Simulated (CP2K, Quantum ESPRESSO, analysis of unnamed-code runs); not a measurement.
## H_i (8-fold void) in BaF2 (Fm-3m): how far do the levels depend on the basis and the functional? (CP2K)

Question: at which Fermi levels does H_i (8-fold void) in BaF2 (Fm-3m) change its charge, and how much of the answer depends on the basis and the functional? The model is a cell of 96 host atoms with 1 H put in.

Method: CP2K Gaussian and plane waves DFT, PBEsol, SR-DZVP basis, GTH potentials; charged supercells in a uniform background, point-charge correction with alignment at far sites; the defect is named by its starting site, which the atom put in leaves on relaxing, at some charges or all; energies and band edges count from a defect-free reference that was run again at each level, in CP2K 2026.2.

## (1) The structure

The cell holds 97 atoms: 32 Ba, 64 F and 1 H. Cell: a = 12.451 Å, b = 12.451 Å, c = 12.451 Å, α = 90.0°, β = 90.0°, γ = 90.0°. It derives from BaF2 (space group Fm-3m). Nearest the centre at fractional (0.248, 0.253, 0.253): H97 at 0.00 Å, F6 at 2.63 Å, F12 at 2.67 Å, F10 at 2.68 Å, F9 at 2.69 Å, F5 at 2.70 Å, F7 at 2.72 Å, F11 at 2.73 Å.

The host's dielectric constants go in as inputs: 2.40 for the electrons alone, 8.18 with the ions, from a response run on this crystal (DFPT, PBEsol, Quantum ESPRESSO) at that run's own cell.

The cell's shortest repeat is 12.5 Å.

The lattice is that of the generated start and is not relaxed at this level, so the cell is under some stress. The defect cells started from host positions that belonged to a slightly different cell and were relaxed from there (far atoms can keep part of that offset, which is not corrected); the defect-free reference was therefore run again, with its atoms relaxed in this cell from the symmetric sites after random displacements of about 0.02 Å, and all energies, band edges, site potentials and the largest displacements by state count from it. The distances above are those of the first positions.

## (2) Band edges

Levels are counted from the valence top, which comes from the defect-free supercell, zone centre alone; the energy of the host comes from the defect-free supercell at the defects' own k-points, so that the host's part of the sampling error cancels.

The reference run again (same program, basis, grids and k-point as the defect cells; input and log not shown here) gives a total energy of -64457.959 eV, 0.040 eV below the mismatched cell, a highest filled level at 1.666 eV and a lowest empty one at 8.392 eV on its own zero.

The gap at this level is 6.73 eV.

Test of the sampling: at the zone centre alone the host's energy lies under 1 meV an atom above its value on a dense mesh of the primitive cell, both taken in plane waves, close enough for the relaxations.

## (3) Relaxing each charge state

Each state starts from the atoms near the defect displaced at random, so that no symmetry of the ideal site is imposed. An odd electron count needs spin polarisation, and the total moment is held fixed to keep the state apart from its neighbours in spin. Charge −1 is shown in full.

defect.inp reads:

```
&GLOBAL
  PROJECT defect
  RUN_TYPE GEO_OPT
  PRINT_LEVEL LOW
&END GLOBAL
&FORCE_EVAL
  METHOD QS
  &DFT
    BASIS_SET_FILE_NAME BASIS_MOLOPT
    POTENTIAL_FILE_NAME GTH_POTENTIALS
    CHARGE -1
    &MGRID
      CUTOFF 500
      REL_CUTOFF 45
      NGRIDS 5
    &END MGRID
    &QS
      METHOD GPW
      EPS_DEFAULT 1.0E-10
      EXTRAPOLATION USE_PREV_P
    &END QS
    &SCF
      SCF_GUESS ATOMIC
      EPS_SCF 1.0E-5
      MAX_SCF 150
      ADDED_MOS 16
      CHOLESKY OFF
      EPS_EIGVAL 1.0E-7
      &DIAGONALIZATION ON
        ALGORITHM STANDARD
      &END DIAGONALIZATION
      &MIXING ON
        METHOD BROYDEN_MIXING
        ALPHA 0.4
        BETA 1.5
        NBUFFER 8
      &END MIXING
      &SMEAR ON
        METHOD FERMI_DIRAC
        ELECTRONIC_TEMPERATURE [K] 116.045
      &END SMEAR
    &END SCF
    &XC
      &XC_FUNCTIONAL
        &GGA_X_PBE_SOL
        &END GGA_X_PBE_SOL
        &GGA_C_PBE_SOL
        &END GGA_C_PBE_SOL
      &END XC_FUNCTIONAL
    &END XC
    &PRINT
      &KPOINTS ON
      &END KPOINTS
      &MULLIKEN ON
        &EACH
          QS_SCF 0
          GEO_OPT 0
          CELL_OPT 0
          MD 0
        &END EACH
        ADD_LAST NUMERIC
      &END MULLIKEN
      &MO ON
        ENERGIES T
        OCCUPATION_NUMBERS T
        &EACH
          QS_SCF 0
          GEO_OPT 0
          CELL_OPT 0
          MD 0
        &END EACH
        ADD_LAST NUMERIC
      &END MO
      &E_DENSITY_CUBE ON
        STRIDE 2 2 2
        &EACH
          QS_SCF 0
          GEO_OPT 0
          CELL_OPT 0
          MD 0
        &END EACH
        ADD_LAST NUMERIC
      &END E_DENSITY_CUBE
      &V_HARTREE_CUBE ON
        STRIDE 2 2 2
        &EACH
          QS_SCF 0
          GEO_OPT 0
          CELL_OPT 0
          MD 0
        &END EACH
        ADD_LAST NUMERIC
      &END V_HARTREE_CUBE
    &END PRINT
  &END DFT
  &SUBSYS
    &CELL
      A 12.4514616000 0.0000000000 0.0000000000
      B 0.0000000000 12.4514616000 0.0000000000
      C 0.0000000000 0.0000000000 12.4514616000
      PERIODIC XYZ
    &END CELL
    &COORD
      Ba  0.0034406604 0.0122537854 0.0118000875
      Ba  0.0497784902 3.1359264821 3.1207280984
      Ba  3.1624338466 -0.0017954047 3.1310508427
      Ba  3.1310470431 3.1286114422 0.0632755137
      F   1.5091077806 1.6095258916 1.6276164631
      F   1.5703237160 4.6375670835 4.7104063066
      F   4.6910927620 1.5446333897 4.7212577812
      F   4.7306933997 4.6131711255 1.5524790153
      F   1.6250171644 1.5624417373 4.7244239016
      F   1.5459082556 4.7041021964 1.5211899581
      F   4.6674306370 1.5805129894 1.6220393331
      F   4.6251079371 4.6526833592 4.6737611459
      Ba  0.0148086604 0.0202297854 6.2286260875
[... 2 atom lines left out ...]
      Ba  3.1448270394 3.0831705864 6.1959671638
      F   1.5953266604 1.5364367854 7.8029130875
      F   1.5329896604 4.7037127854 10.9110350875
      F   4.6413056604 1.5336757854 10.9132940875
      F   4.6435126604 4.7023397854 7.8035810875
      F   1.5338346604 1.5944457854 10.9132920875
      F   1.5647776604 4.6609967854 7.7794290875
      F   4.6751596604 1.5707877854 7.7803800875
      F   4.6401216604 4.6420497854 10.9111500875
      Ba  -0.0063853396 6.2265527854 0.0001600875
[... 1 atom line left out ...]
      Ba  3.0713821129 6.1864426577 3.1078620445
[... 1 atom line left out ...]
      F   1.5661836604 7.7769377854 1.5539930875
      F   1.5926896604 10.9192767854 4.6325530875
      F   4.6436356604 7.7514867854 4.6333590875
      F   4.6750346604 10.8881177854 1.5537580875
      F   1.5626036604 7.7846517854 4.6571980875
      F   1.5372196604 10.8601347854 1.5248520875
      F   4.7039016604 7.7501207854 1.5861830875
      F   4.6830136604 10.8831907854 4.6548540875
      Ba  0.0204856604 6.2166877854 6.2193710875
[... 12 atom lines left out ...]
      Ba  6.2206668494 3.0822769254 3.1045617297
[... 2 atom lines left out ...]
      F   7.7514566604 1.5922327854 1.5258360875
      F   7.8126906604 4.7048927854 4.6984370875
      F   10.8597806604 1.5944237854 4.6958180875
      F   10.8852706604 4.6763157854 1.5589730875
      F   7.8101666604 1.5945737854 4.6365760875
      F   7.7548066604 4.6456187854 1.5861100875
      F   10.8577956604 1.5959467854 1.5857880875
      F   10.9193026604 4.6410787854 4.6967150875
      Ba  6.2303996604 0.0105467854 6.2184220875
[... 11 atom lines left out ...]
      Ba  6.2243326604 6.2229157854 0.0102320875
[... 11 atom lines left out ...]
      Ba  6.2086926604 6.2273187854 6.2180520875
[... 11 atom lines left out ...]
      H   3.1260013210 3.1689081583 3.1727782866
    &END COORD
    &KIND Ba
      BASIS_SET DZVP-MOLOPT-SR-GTH-q10
      POTENTIAL GTH-PBE-q10
    &END KIND
    &KIND F
      BASIS_SET DZVP-MOLOPT-SR-GTH-q7
      POTENTIAL GTH-PBE-q7
    &END KIND
    &KIND H
      BASIS_SET DZVP-MOLOPT-SR-GTH-q1
      POTENTIAL GTH-PBE-q1
    &END KIND
    &PRINT
      &ATOMIC_COORDINATES ON
      &END ATOMIC_COORDINATES
      &CELL ON
      &END CELL
    &END PRINT
  &END SUBSYS
  &PRINT
    &FORCES ON
    &END FORCES
  &END PRINT
&END FORCE_EVAL
&MOTION
  &GEO_OPT
    OPTIMIZER BFGS
    MAX_ITER 80
    MAX_FORCE [eV*angstrom^-1] 0.04
    RMS_FORCE [eV*angstrom^-1] 0.04
    MAX_DR 5.0E-2
    RMS_DR 3.0E-2
  &END GEO_OPT
  &PRINT
    &TRAJECTORY ON
    &END TRAJECTORY
    &CELL ON
    &END CELL
    &FORCES ON
    &END FORCES
    &RESTART OFF
    &END RESTART
    &RESTART_HISTORY OFF
    &END RESTART_HISTORY
  &END PRINT
&END MOTION
```

The run is started by

```sh
$ OMP_NUM_THREADS=1 cp2k.psmp -i defect.inp -o defect.out
```

Numbers of over 12 decimals in the logs are rounded to 6 here.

The program printed:

```text
CP2K| version string:                                       CP2K version 2026.2
 CP2K| Input file name                                                defect.inp

[...]
GLOBAL| Basis set file name                                        BASIS_MOLOPT
 GLOBAL| Potential file name                                      GTH_POTENTIALS
[...]
GLOBAL| Project name                                                     defect
 GLOBAL| Run type                                                        GEO_OPT
[...]
GLOBAL| Total number of message passing processes                             1
 GLOBAL| Number of threads for this process                                    1
[...]
CELL| Volume [angstrom^3]:                                          1930.460860
 CELL| Vector a [angstrom]:      12.451     0.000     0.000   |a| =    12.451462
 CELL| Vector b [angstrom]:       0.000    12.451     0.000   |b| =    12.451462
 CELL| Vector c [angstrom]:       0.000     0.000    12.451   |c| =    12.451462
 CELL| Angle (b,c), alpha [degree]:                                    90.000000
 CELL| Angle (a,c), beta  [degree]:                                    90.000000
 CELL| Angle (a,b), gamma [degree]:                                    90.000000
 CELL| Numerically orthorhombic:                                             YES
 CELL| Periodicity                                                           XYZ

[...]
TOTAL NUMBERS AND MAXIMUM NUMBERS

  Total number of            - Atomic kinds:                                   3
                             - Atoms:                                         97
                             - Shell sets:                                    97
                             - Shells:                                       515
                             - Primitive Cartesian functions:                517
                             - Cartesian basis functions:                   1381
                             - Spherical basis functions:                   1285

  Maximum angular momentum of- Orbital basis functions:                        2
                             - Local part of the GTH pseudopotential:          2
                             - Non-local part of the GTH pseudopotential:      3

 MODULE QUICKSTEP: ATOMIC COORDINATES IN ANGSTROM

   Atom Kind Element         X             Y             Z       Z(eff)     Mass
[... as in the input ...]

 SCF PARAMETERS         Density guess:                                    ATOMIC
                        --------------------------------------------------------
                        max_scf:                                             150
                        max_scf_history:                                       0
                        max_diis:                                              4
                        --------------------------------------------------------
                        eps_scf:                                        1.00E-05
                        eps_scf_history:                                0.00E+00
                        eps_diis:                                       1.00E-01
                        eps_eigval:                                     1.00E-07
                        --------------------------------------------------------
                        level_shift [a.u.]:                             0.000000
                        added MOs                                        16    0
                        --------------------------------------------------------
                        Mixing method:                            BROYDEN_MIXING
                                                charge density mixing in g-space
                        --------------------------------------------------------
                        Smear method:                                FERMI_DIRAC
                        Electronic temperature [K]:                        116.0
                        Electronic temperature [a.u.]:                  3.67E-04
                        Accuracy threshold:                             1.00E-10
                        --------------------------------------------------------
                        No outer SCF

 BFGS| Use rational function optimization for step estimation:                NO
 BFGS| Use model Hessian for initial guess:                                  YES
 BFGS| Restart Hessian:                                                       NO
 BFGS| Trust radius:                                                       0.472

[...]
***                     STARTING GEOMETRY OPTIMIZATION                      ***
 ***                                   BFGS                                  ***
[...]
Extrapolation method: initial_guess

 Number of electrons:                                                        770
 Number of occupied orbitals:                                                385
 Number of molecular orbitals:                                               401

 Number of orbital functions:                                               1285
 Number of independent orbital functions:                                   1285

 SCF WAVEFUNCTION OPTIMIZATION

  Step     Update method    Convergence         Total energy    Change
[...]
OPT| Convergence limit for maximum step size                       0.0500000000
 OPT| Maximum step size is converged                                         YES
 OPT|
 OPT| RMS step size                                                 0.0005595211
 OPT| Convergence limit for RMS step size                           0.0300000000
 OPT| RMS step size is converged                                             YES
 OPT|
 OPT| Maximum gradient                                              0.0002383701
 OPT| Convergence limit for maximum gradient                        0.0007778762
 OPT| Maximum gradient is converged                                          YES
 OPT|
 OPT| RMS gradient                                                  0.0000461630
 OPT| Convergence limit for RMS gradient                            0.0007778762
 OPT| RMS gradient is converged                                              YES
 OPT| **************************************************************************

[...]
***                    GEOMETRY OPTIMIZATION COMPLETED                      ***
[...]
write_final_structure: Optimization converged, writing XYZ file gladly:
  defect-FINAL-1_25.xyz

 write_final_structure: Optimization converged, writing CIF file gladly:
  defect-FINAL-1_25.cif

 write_final_structure: Done!

                    Reevaluating energy at the minimum

 Extrapolation method: previous_p

 Number of electrons:                                                        770
 Number of occupied orbitals:                                                385
 Number of molecular orbitals:                                               401

 Number of orbital functions:                                               1285
 Number of independent orbital functions:                                   1285

 SCF WAVEFUNCTION OPTIMIZATION

  Step     Update method    Convergence         Total energy    Change
  ------------------------------------------------------------------------------
     1 Broy./Diag. 0.40E+00     0.00000628     -2369.0758251966 -2.37E+03

  *** SCF run converged in     1 steps ***

  Electronic density on regular grids:       -769.9999999578        0.0000000422
  Core density on regular grids:              768.9999999491       -0.0000000509
  Total charge density on r-space grids:       -1.0000000087
  Total charge density g-space grids:          -1.0000000087

  Overlap energy of the core charge distribution:               1e-14
  Self energy of the core charge distribution:              -5789.079008
  Core Hamiltonian energy:                                   1484.203556
  Hartree energy:                                            2351.536193
  Exchange-correlation energy:                               -415.736566
  Electronic entropic energy:                                  -0.000000
  Fermi energy:                                                 0.297677

  Total energy:                                             -2369.075825
  Total energy (extrapolated to T->0):                      -2369.075825

 MO| EIGENVALUES AND OCCUPATION NUMBERS
 MO|
 MO|  Index      Eigenvalue [a.u.]        Eigenvalue [eV]             Occupation
 [... lower levels ...]
 MO|    376               0.061512               1.673833               2.000000
 MO|    377               0.061689               1.678646               2.000000
 MO|    378               0.061778               1.681053               2.000000
 MO|    379               0.061882               1.683906               2.000000
 MO|    380               0.062679               1.705591               2.000000
 MO|    381               0.062722               1.706742               2.000000
 MO|    382               0.062808               1.709089               2.000000
 MO|    383               0.062922               1.712191               2.000000
 MO|    384               0.063013               1.714683               2.000000
 MO|    385               0.191597               5.213615               2.000000
[...]
MO|    397               0.357147               9.718475               0.000000
 MO|    398               0.357252               9.721328               0.000000
 MO|    399               0.357610               9.731051               0.000000
 MO|    400               0.357741               9.734620               0.000000
 MO|    401               0.362852               9.873712               0.000000
 MO| Sum:                                                             770.000000
 MO| E(Fermi):            0.297677 a.u.          8.100213 eV
 MO| Band gap:            0.117543 a.u.          3.198513 eV

 The electron density is written in Cube    file format to the file:

 defect-ELECTRON_DENSITY-1_25.cube

 !-----------------------------------------------------------------------------!
                     Mulliken Population Analysis

 #  Atom  Element  Kind  Atomic population                           Net charge
       1     Ba       1          8.562609                              1.437391
       2     Ba       1          8.715960                              1.284040
       3     Ba       1          8.697346                              1.302654
       4     Ba       1          8.730145                              1.269855
       5     F        2          7.700625                             -0.700625
       6     F        2          7.700505                             -0.700505
       7     F        2          7.701458                             -0.701458
       8     F        2          7.699303                             -0.699303
       9     F        2          7.700996                             -0.700996
      10     F        2          7.699802                             -0.699802
[...]
93     F        2          7.721069                             -0.721069
      94     F        2          7.722154                             -0.722154
      95     F        2          7.721557                             -0.721557
      96     F        2          7.722086                             -0.722086
      97     H        3          0.985407                              0.014593
 # Total charge                            770.000000                 -1.000000

 !-----------------------------------------------------------------------------!

 ENERGY| Total FORCE_EVAL ( QS ) energy [hartree]          -2369.075825
```

The job ended after 65 min (1 thread of Arm Neoverse V2, shared host; peak memory 4 GiB).

The trajectory file begins after the first move, so step 0 below is not the start; the moves count from the displaced start. The last entry is the final structure solved once more.

The steps of the relaxation (22 of 26):

| step | energy less that of the first step (eV) |
| --- | --- |
| 0 | 0.0000 |
| 1 | -0.2720 |
| 2 | -0.3208 |
| 4 | -0.3525 |
| 5 | -0.3592 |
| 6 | -0.3549 |
| 7 | -0.3721 |
| 8 | -0.3760 |
| 10 | -0.3825 |
| 11 | -0.3891 |
| 12 | 0.2677 |
| 13 | -0.3711 |
| 14 | -0.3324 |
| 15 | -0.3776 |
| 17 | -0.3648 |
| 18 | -0.3897 |
| 19 | -0.3913 |
| 20 | -0.3953 |
| 21 | -0.3954 |
| 23 | -0.3962 |
| 24 | -0.3965 |
| 25 | -0.3965 |

The atoms that moved most (Å, the mean shift of all atoms taken out):

| atom | dx | dy | dz | length |
| --- | --- | --- | --- | --- |
| F5 | -0.054 | -0.154 | -0.116 | 0.200 |
| F11 | 0.106 | -0.125 | -0.112 | 0.198 |
| F12 | 0.149 | 0.057 | 0.090 | 0.183 |
| F6 | -0.052 | 0.137 | 0.056 | 0.157 |
| F9 | -0.106 | -0.103 | 0.041 | 0.153 |
| F8 | 0.042 | 0.098 | -0.104 | 0.149 |
| F10 | -0.090 | 0.069 | -0.072 | 0.134 |
| Ba3 | -0.031 | 0.121 | -0.022 | 0.127 |

Neighbours of H97 at the end:

| atom | distance (Å) |
| --- | --- |
| F5 | 2.822 |
| F8 | 2.826 |
| F6 | 2.834 |
| F10 | 2.839 |
| F11 | 2.843 |
| F9 | 2.847 |
| F12 | 2.853 |
| F7 | 2.903 |
| Ba4 | 2.926 |
| Ba27 | 2.944 |
| Ba2 | 2.950 |

(Continued in part 2 of 2.)

[Logs are printed without paths, hosts, clocks, repeated set-up lines and the standing remarks that a program may print on its own settings, such as how far it seeks lower states.]

[Hosts, paths, dates, database ids (printed as entryN), source tags and the programs' standing remarks are cut or masked in the printed files.]

[For some hosts the program warned that the k-mesh of the response run may be too coarse for force constants and the static dielectric constant; such warnings are not shown here.]

[Charge tables in the logs are Mulliken or Hirshfeld populations, whose sizes and signs can differ; where basis functions stand at a vacancy, SIESTA counts their charge against the missing atom's valence.]

[In relaxation paths of CP2K, step 0 can be the structure after the first move, since the trajectory file begins there, and the last row can be the final structure solved once more.]

[This study's Quantum ESPRESSO runs used version 7.5.]
